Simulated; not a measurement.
# Band gap of BaZrO3 (Pm-3m) from density functionals to GW, part 2 of 2

Aim: the gap of BaZrO3 (Pm-3m) at several levels of theory on one structure, with the time that each takes.

Density functionals, hybrids and G0W0, plane waves, PAW. Known limits of the many-body steps: finite bands, screening cutoff and k mesh; no spin-orbit coupling in G0W0.

So far. Step 10 (G0W0@HSE06, 4×4×4 mesh, 219 empty bands, screening to …): Over 8 of 10 irreducible mesh points the G0W0 gap is 5.188 eV, from k = (-0.500, -0.500, -0.500) to k = Γ. The HSE06 gap of this run on the mesh is 4.713 eV. The two states that bound the G0W0 gap lie that far apart at the start, so the correction of the gap is 5.188 − 4.713 = +0.475 eV.

In doubt: masses and optical values from hybrid runs of this build are listed as unsure (step 10), which bears on the screening that GW takes from such a start.

### Step 12. All levels together

Each gap is the least one over the points named; times are wall times on shared hosts, not benchmarks. A G0W0 time includes the run's own self-consistent start. Runs with listed points see these and the mesh alone, so an edge that moves elsewhere is missed. Rows marked * are further runs, not shown as steps, whose inputs differ from the G0W0 step on the same start in the columns given; solver thresholds can differ too. Symmetry makes (0.500, 0.500, 0.500) and (-0.500, -0.500, -0.500) one point.

```
      level   mesh       files, cutoff  bands summed, screening                           points  gap (eV)               valence top  conduction bottom  least direct gap (eV)   time
        LDA  6×6×6  soft_2 PAW, 420 eV                        -           mesh and listed points     3.130     (0.500, 0.500, 0.500)                  Γ                  3.323  6.7 s
        PBE  6×6×6  soft_2 PAW, 420 eV                        -                    mesh and path     3.240     (0.500, 0.500, 0.500)                  Γ                  3.436  6.6 s
    PBE+SOC  6×6×6  soft_2 PAW, 420 eV                        -           mesh and listed points     3.210     (0.500, 0.500, 0.500)                  Γ                  3.369    4 s
     r2SCAN  6×6×6  soft_2 PAW, 500 eV                        -           mesh and listed points     3.758     (0.500, 0.500, 0.500)                  Γ                  3.974  3.9 s
      HSE06  4×4×4  soft_2 PAW, 420 eV                        -           mesh and listed points     4.713     (0.500, 0.500, 0.500)                  Γ                  4.982   14 s
       PBE0  4×4×4  soft_2 PAW, 420 eV                        -           mesh and listed points     5.466     (0.500, 0.500, 0.500)                  Γ                  5.729   17 s
   DDH-PBE0  4×4×4  soft_2 PAW, 420 eV                        -           mesh and listed points     5.057     (0.500, 0.500, 0.500)                  Γ                  5.309   21 s
  G0W0@PBE*  4×4×4  soft_2 PAW, 420 eV                97, 60 eV  8 of 10 irreducible mesh points     4.677  (-0.500, -0.500, -0.500)                  Γ                  4.857    7 s
  G0W0@PBE*  4×4×4  soft_2 PAW, 420 eV              239, 120 eV  8 of 10 irreducible mesh points     4.619  (-0.500, -0.500, -0.500)                  Γ                  4.840   14 s
   G0W0@PBE  4×4×4  soft_2 PAW, 420 eV              492, 200 eV  8 of 10 irreducible mesh points     4.728  (-0.500, -0.500, -0.500)                  Γ                  4.978   14 s
 G0W0@HSE06  4×4×4  soft_2 PAW, 420 eV              239, 120 eV  8 of 10 irreducible mesh points     5.188  (-0.500, -0.500, -0.500)                  Γ                  5.450   40 s
G0W0@r2SCAN  4×4×4  soft_2 PAW, 500 eV              239, 120 eV  8 of 10 irreducible mesh points     4.796  (-0.500, -0.500, -0.500)                  Γ                  5.035   11 s
```

### Step 13. What came out

| Item | Value |
| --- | --- |
| LDA, over mesh and listed points | 3.130 eV |
| PBE, over mesh and path | 3.240 eV |
| PBE+SOC, over mesh and listed points | 3.210 eV |
| r2SCAN, over mesh and listed points | 3.758 eV |
| HSE06, over mesh and listed points | 4.713 eV |
| PBE0, over mesh and listed points | 5.466 eV |
| DDH-PBE0, over mesh and listed points | 5.057 eV |
| G0W0@PBE (492 bands, 4×4×4), over 8 of 10 irreducible mesh points | 4.728 eV |
| G0W0@HSE06, over 8 of 10 irreducible mesh points | 5.188 eV |
| G0W0@r2SCAN, over 8 of 10 irreducible mesh points | 4.796 eV |
| known limits | finite bands, screening cutoff and k mesh; no spin-orbit coupling in G0W0 |

The rows run from 3.130 eV (LDA) to 5.466 eV (PBE0). They differ in mesh, plane-wave cutoff, bands and screening cutoff of G0W0 and the points over which the gap was sought as well as in level, so only pairs that share these are like for like. PBE against LDA: 3.240 − 3.130 = +0.110 eV, with the same mesh, files and cutoff, and both edges at the same k points. PBE+SOC against PBE: 3.210 − 3.240 = −0.030 eV, with the same mesh, set of files (read in its fully relativistic form for the spin-orbit run) and cutoff, and both edges at the same k points. The spin-orbit run sees mesh and listed points alone, so its gap is an upper bound: the coupling can move an edge off these points, and the change over the zone, its sign included where it is small, is not known. PBE0 against HSE06: 5.466 − 4.713 = +0.753 eV, with the same mesh, files and cutoff, and both edges at the same k points. DDH-PBE0 against PBE0: 5.057 − 5.466 = −0.409 eV, with the same mesh, files and cutoff, and both edges at the same k points. G0W0@HSE06 against G0W0@PBE with 239 bands: 5.188 − 4.619 = +0.569 eV, with the same mesh, files and cutoffs, and both edges at the same k points. The dielectric-dependent hybrid took 0.206 of exact exchange, against 0.25 in PBE0. G0W0@PBE (492 bands, 4×4×4) moves the gap of its own start on the mesh by 4.728 − 3.234 = +1.494 eV, between the same two levels. Both edges that PBE shows over mesh and path lie at k points where levels were corrected. Levels at other points were not corrected, so a lower G0W0 gap elsewhere in the zone is not ruled out. G0W0@HSE06 moves the gap of its own start on the mesh by 5.188 − 4.713 = +0.475 eV, between the same two levels. Both edges that HSE06 shows over mesh and listed points lie at k points where levels were corrected. Levels at other points were not corrected, so a lower G0W0 gap elsewhere in the zone is not ruled out. G0W0@r2SCAN moves the gap of its own start on the mesh by 4.796 − 3.752 = +1.044 eV, between the same two levels. Both edges that r2SCAN shows over mesh and listed points lie at k points where levels were corrected. Levels at other points were not corrected, so a lower G0W0 gap elsewhere in the zone is not ruled out. What spin-orbit coupling does to the G0W0 levels was not computed, so no sum with the G0W0 gap is formed. For G0W0@PBE: from 97 bands and 60 eV to 492 bands and 200 eV the gap moves by 4.728 − 4.677 = +0.051 eV (rung by rung 4.677, 4.619, 4.728 eV); bands and screening cutoff rise together, so their parts are not told apart. The gap turns back along the series (4.677, 4.619, 4.728 eV), so no line is drawn and the limit is not known. The other G0W0 rows are shown at one basis each (239 bands), so their distance from the limit is not known here. The G0W0 runs are scalar-relativistic. This is the ideal cubic cell; tilts or off-centring, which many perovskites show locally, are not in it. No pair of G0W0 runs that differ in the mesh alone is shown (4×4×4 is a supercell whose nearest images lie 17 Å apart), so the error from the mesh is not known here. G0W0@PBE runs of this series with other atomic data on the same mesh, not shown as steps, give 4.616 eV (hard PAW, 930 eV, 239 bands, screening to 120 eV; the table's row with the same empty bands and screening cutoff has 4.619 eV); where bands and cutoffs differ too, the part of the files is not isolated.

Wall times in the study that this comes from, which may hold more runs than are used here (BaZrO3, 5 atoms), all on 1 × NVIDIA H100 80GB HBM3 (shared by up to 3 runs) with 3 threads of AMD EPYC 7R13 (Zen 3), shared host:

| run | level | k-mesh | cutoff | empty bands | screening cutoff | frequencies | runs | wall time |
| --- | --- | --- | --- | --- | --- | --- | --- | --- |
| SCF and bands | PBE | 6×6×6 | 420 eV | – | – | – | 1 | 6.6 s |
| G0W0 | PBE | 4×4×4 | 420 eV to 930 eV | 77 to 472 | 60 eV to 200 eV | contour deformation; plasmon pole | 7 | 7 to 15 s each |
| SCF and bands | HSE06 | 4×4×4 | 420 eV | – | – | – | 1 | 14 s |
| SCF and bands | r2SCAN | 6×6×6 | 500 eV | – | – | – | 1 | 3.9 s |
| SCF and bands | PBE, spin-orbit | 6×6×6 | 420 eV | – | – | – | 1 | 4 s |
| G0W0 | HSE06 | 4×4×4 | 420 eV | 219 | 120 eV | contour deformation | 1 | 40 s |
| SCF and optical response | PBE | 6×6×6 | 420 eV | – | – | – | 1 | 30 s |
| dielectric response | PBE | 6×6×6 | 420 eV | – | – | – | 1 | 20 s |
| SCF and bands | PBE0 | 4×4×4 | 420 eV | – | – | – | 1 | 17 s |
| SCF and bands | LDA | 6×6×6 | 420 eV | – | – | – | 1 | 6.7 s |
| G0W0 | r2SCAN | 4×4×4 | 500 eV | 219 | 120 eV | contour deformation | 1 | 11 s |
| SCF and bands | dielectric-dependent PBE0 | 4×4×4 | 420 eV | – | – | – | 1 | 21 s |

[Paths, hosts, dates, memory and timing lines, banners, echoed tables and standing remarks are left out of the program output.]

[Logs are printed without paths, hosts, clocks, repeated set-up lines and the standing remarks that a program may print on its own settings, such as how far it seeks lower states.]

[Runs of the session that timed out or met a known fault of the program may be left out.]

[Cells called generated may have been cut or substituted from an entry of the Crystallography Open Database or the Materials Project.]

[Hosts, paths, dates, database ids (printed as entryN), source tags and the programs' standing remarks are cut or masked in the printed files.]

[Where an RPA ε∞ is given, it is that of the G0W0 mesh and is not shown converged in it. Names of k-points follow the symmetry that the program found, which can be lower than the space group named. Band edges on a path are those of the sampled points; other points can move an edge, and change direct to indirect where valleys lie close.]

[Hybrid gaps are those of their k-mesh and are not shown converged in it.]
